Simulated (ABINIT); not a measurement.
An input for ABINIT 10.8.3 (SbSI (Pna2_1)):

```
acell 3*1.0 Angstrom
rprim 
  9.150549000000 0.000000000000 0.000000000000
  0.000000000000 10.702902000000 0.000000000000
  0.000000000000 0.000000000000 4.143220000000
ntypat 3
znucl 51 16 53
natom 12
typat 1 1 1 1 2 2 2 2 3 3 3 3
xred 
  0.604376000000 0.377816000000 0.281016000000
  0.395624000000 0.622184000000 0.781016000000
  0.895624000000 0.877816000000 0.781016000000
  0.104376000000 0.122184000000 0.281016000000
  0.350023000000 0.459803000000 0.267326000000
  0.649977000000 0.540197000000 0.767326000000
  0.149977000000 0.959803000000 0.767326000000
  0.850023000000 0.040197000000 0.267326000000
  0.009848000000 0.682230000000 0.260958000000
  0.990152000000 0.317770000000 0.760958000000
  0.490152000000 0.182230000000 0.760958000000
  0.509848000000 0.817770000000 0.260958000000
pp_dirpath "pseudos"
pseudos "Sb.upf, S.upf, I.upf"
ecut 36
ngkpt 1 1 2
nshiftk 1
shiftk 0 0 0
kptopt 1
chksymbreak 0
iscf -2
irdden 1
istwfk *1
nband 183
nbdbuf 16
tolwfr 1e-09
nstep 60
prtvol 0
indata_prefix "in"
outdata_prefix "out"
tmpdata_prefix "tmp"
```

```sh
OMP_NUM_THREADS=2 mpirun -n 2 abinit run.abi > log
```

Q: Estimate wall time and host memory on 2 MPI ranks of Arm Neoverse V1, shared host.

It took 7.3 min; on shared hardware allow 3.7 min to 15 min. Peak host memory was 0.49 GiB.

[Paths, hosts, dates, memory and timing lines, banners, echoed tables and standing remarks are left out of the program output.]

[Logs are printed without paths, hosts, clocks, repeated set-up lines and the standing remarks that a program may print on its own settings, such as how far it seeks lower states.]

[Runs of the session that timed out or met a known fault of the program may be left out.]

[Hosts, paths, dates, database ids (printed as entryN), source tags and the programs' standing remarks are cut or masked in the printed files.]

[G0W0 gaps are taken among the corrected bands and points alone; a level outside them can change the order at an edge.]

[Where the unnamed code stands beside ABINIT at settings called matched, ABINIT's density can come from a denser mesh and the files from another edition; pairs whose starting gaps differed by over 0.03 eV were left out, so agreement reads better than it is.]
